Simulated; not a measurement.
# Mn3GeC: which magnetic order is lowest, part 2 of 2

Aim: find out whether Mn3GeC carries moments, and which collinear order costs least.

Plane-wave spin-polarised DFT; first run at PBEsol; each input names its own settings.

So far, largest site moment (μB): step 2 (start 1: ferro +++) 0.902; step 3 (run 2 (ferri ++−)) 1.50; step 4 (run 3 (antiferro q=(1/2,1/2,1/2) +−+−+−)) 1.11.

### 5. Order 4, typed as antiferro q=(0,0,1/2) +−+−+−

Level of this step: PBEsol; plane-wave spin-polarised DFT, collinear, PAW, self-consistent single point; PAW set soft_1.

A self-consistent run from these starting moments shows which magnetic state they lead to.

The cell is doubled to 10 atoms to hold this order.

This run holds the same structure in another cell (a 7.587 → 3.793 Å, b 5.365 → 3.793 Å, c 5.365 → 7.587 Å, α 60.0 → 90.0°, β 45.0 → 90.0°, γ 45.0 → 90.0°).

The input, input.yaml:

```yaml
crystal:
  lattice:
    - [3.793362, 0.0, 0.0]
    - [0.0, 3.793362, 0.0]
    - [0.0, 0.0, 7.586724]
  atoms:
    - { symbol: Mn, position: [0.5, 0.0, 0.25], spin: 3.5 }
    - { symbol: Mn, position: [0.5, 0.0, 0.75], spin: -3.5 }
    - { symbol: Mn, position: [0.0, 0.5, 0.25], spin: 3.5 }
    - { symbol: Mn, position: [0.0, 0.5, 0.75], spin: -3.5 }
    - { symbol: Mn, position: [0.5, 0.5, 0.0], spin: 3.5 }
    - { symbol: Mn, position: [0.5, 0.5, 0.5], spin: -3.5 }
    - { symbol: Ge, position: [0.0, 0.0, 0.0] }
    - { symbol: Ge, position: [0.0, 0.0, 0.5] }
    - { symbol: C, position: [0.5, 0.5, 0.25] }
    - { symbol: C, position: [0.5, 0.5, 0.75] }
magnetization:
  spin_polarized: true
kpoints:
  mp_grid: { grid: [10, 10, 5] }
hamiltonian:
  xc: pbesol
  pseudopotentials: { kind: paw, paw: { folder: soft_1 }, xc_functional: pbe }
scf:
  occupations: { method: fermi_dirac, width: 0.1 }
  lower_state_search: "off"
checkpoint:
  write: ground.run
  compress: false
  write_wavefunctions: false
  write_every: 100000
```

Launch:

```console
> dft run input.yaml --threads 4 --pin off --max-ram 8192MiB --backend cpu --events-out ev --progress --plain --runs-dir out
```

Numbers of over 12 decimals in the logs are rounded to 6 here.

The log of the run:

```text
[...]
Crystal: 10 atoms, lattice volume = 109.170 Å³
Basis set: ecut = 420 eV, 2089 PW (Γ)
Bands: 89, of which v1, the nominal top of the filled ones, is band 63 counted from 1 (62 counted from 0)
Symmetry: 8 space group operations
[...]
k-points: 63 of 500 (time reversal used)
[...]
Starting moments: Σ|m| = 21 μB on 6 of 10 sites
[...]
Per-site moments (μB) at R_I (Å): [(0.987530, 0.782381), (-0.987530, 0.782381), (0.987530, 0.782381), (-0.987530, 0.782381), (1.116241, 0.782381), (-1.116241, 0.782381), (-0.024890, 1.106454), (0.024890, 1.106454), (-0.047770, 0.782381), (0.047770, 0.782381)]
Free energy (F): -32214.134214 eV
[...]
Internal energy: -32213.861653 eV  (E = F + TS)
E sigma→0 (E₀):  -32213.997933 eV
Entropy (-TS):   -0.272561 eV (-27.256 meV/atom)
Fermi energy:    17.313904 eV
[...]
[key lines of the parts left out:]
SCF converged after 20 iterations
Magnetization: 0.0000 μB (63.0000 up, 63.0000 down)
```

It took 38 s on 4 threads of Arm Neoverse V1, shared host; peak memory 0.97 GiB.

The run ends antiferromagnetic, with moments up to 1.12 μB, 16.2 meV an atom above the first run in free energy.

### 6. Run 5 (antiferro q=(0,0,1/2) +−−++−)

This order needs a doubled cell of 10 atoms.

input.yaml: that of step 5 with these lines changed.

```diff
@@ -8,4 +8,4 @@
     - { symbol: Mn, position: [0.5, 0.0, 0.75], spin: -3.5 }
-    - { symbol: Mn, position: [0.0, 0.5, 0.25], spin: 3.5 }
-    - { symbol: Mn, position: [0.0, 0.5, 0.75], spin: -3.5 }
+    - { symbol: Mn, position: [0.0, 0.5, 0.25], spin: -3.5 }
+    - { symbol: Mn, position: [0.0, 0.5, 0.75], spin: 3.5 }
     - { symbol: Mn, position: [0.5, 0.5, 0.0], spin: 3.5 }
```

The log of the run:

```text
[...]
Crystal: 10 atoms, lattice volume = 109.170 Å³
Basis set: ecut = 420 eV, 2089 PW (Γ)
Bands: 89, of which v1, the nominal top of the filled ones, is band 63 counted from 1 (62 counted from 0)
Symmetry: 8 space group operations
[...]
k-points: 63 of 500 (time reversal used)
[...]
Starting moments: Σ|m| = 21 μB on 6 of 10 sites
[...]
Free energy (F): -32214.036200 eV
[...]
Internal energy: -32213.703069 eV  (E = F + TS)
E sigma→0 (E₀):  -32213.869634 eV
Entropy (-TS):   -0.333132 eV (-33.313 meV/atom)
Fermi energy:    17.293757 eV
[...]
[key lines of the parts left out:]
SCF converged after 20 iterations
Magnetization: 0.0000 μB (63.0000 up, 63.0000 down)
```

Run time: 35 s. Hardware: 4 threads; peak memory 0.97 GiB; 2.3 min of CPU time.

The run ends antiferromagnetic, with moments up to 1.31 μB, 26.0 meV an atom above the first run in free energy.

### 7. The states side by side

Lowest of the starts tried; no proof of the ground state. Ranking, by row:

```csv
typed order,final state,order kept,energy over the lowest (meV an atom),energy (meV a magnetic atom),largest moment (μB),net moment (μB a cell),atoms
ferro +++,ferromagnetic,yes,0,0,0.902,2.936,5
"antiferro q=(1/2,1/2,1/2) +-+-+-",antiferromagnetic,yes,2.614,4.357,1.114,0,10
"antiferro q=(0,0,1/2) +-+-+-",antiferromagnetic,yes,16.22,27.03,1.116,0,10
ferri ++-,ferrimagnetic,yes,22.14,36.91,1.501,0.451,5
"antiferro q=(0,0,1/2) +--++-",antiferromagnetic,yes,26.02,43.36,1.307,0,10
```

### 8. Against a Heisenberg model

Couplings from a run on the lowest state (constrained moments), the nearest shells, then any above a tenth of the largest J:

```csv
pair,distance (Å),mean J (meV),range within the shell (meV)
Mn–Mn,2.68,-0.984,0
Mn–Mn,3.79,-0.610,5.8
Mn–Mn,4.65,0.183,0
Mn–Mn,5.36,1.06,0.40
Mn–Mn,6.00,-0.0552,0
Mn–Mn,6.57,-0.180,0
Mn–Mn,7.10,0.0566,0
Mn–Mn,7.59,0.102,0.35
```

With E = −Σ J e·e over ordered pairs, summed pair by pair out to 8.05 Å, the orders cost (meV a magnetic atom):

```csv
typed order,self-consistent,from the couplings
ferro +++,0.0,0.0
"antiferro q=(1/2,1/2,1/2) +-+-+-",4.4,-10.8
"antiferro q=(0,0,1/2) +-+-+-",27.0,14.4
ferri ++-,36.9,-0.8
"antiferro q=(0,0,1/2) +--++-",43.4,7.6
```

### 9. What came out

| Quantity | Value |
| --- | --- |
| lowest state found | ferromagnetic (typed ferro +++) |
| largest site moment in that state | 0.902 μB |
| net moment a cell in that state | 2.94 μB |
| next state | antiferromagnetic, 4.36 meV a magnetic atom higher |

Of the runs that finished, the ferromagnetic state from the start «ferro +++» lies lowest, with moments up to 0.902 μB, 4.4 meV a magnetic atom below the next, an antiferromagnetic state. A coupling run on the lowest state with moments reads a negative rotation (-29 meV a cell at q = (0.30, -0.50, -0.50) of its cell, a point of a coarse mesh), so another order, collinear or not, may lie lower; for orders in the ranking the self-consistent energies outweigh this reading. The couplings rank the orders otherwise than the self-consistent runs; why was not tested. These are free energies at a smearing of 0.1 eV; extrapolated to zero width the step to the next state is 6.80 meV a magnetic atom.

To bear in mind: Only free energies at a smearing of 0.1 eV are compared; with states at the Fermi level the differences shift at zero width. Only 5 distinct collinear end states were compared; further patterns, canted and longer-period orders are not in the ranking. The cell is a computed entry of a database, at its computed volume; whether it is the phase that this substance takes at low temperature was not checked, so the results belong to this structure alone. The program's own search for lower states was off in the run that this rests on.

[Logs and program files are shortened in this print: banners, set-up blocks, solver, clock and traceback lines can be left out without a mark of their own.]

[Logs are printed without paths, hosts, clocks, repeated set-up lines and the standing remarks that a program may print on its own settings, such as how far it seeks lower states.]

[Hosts, paths, dates, database ids (printed as entryN), source tags and the programs' standing remarks are cut or masked in the printed files.]

[Where a cell is said to come from a database of computed structures, the database is the Materials Project.]
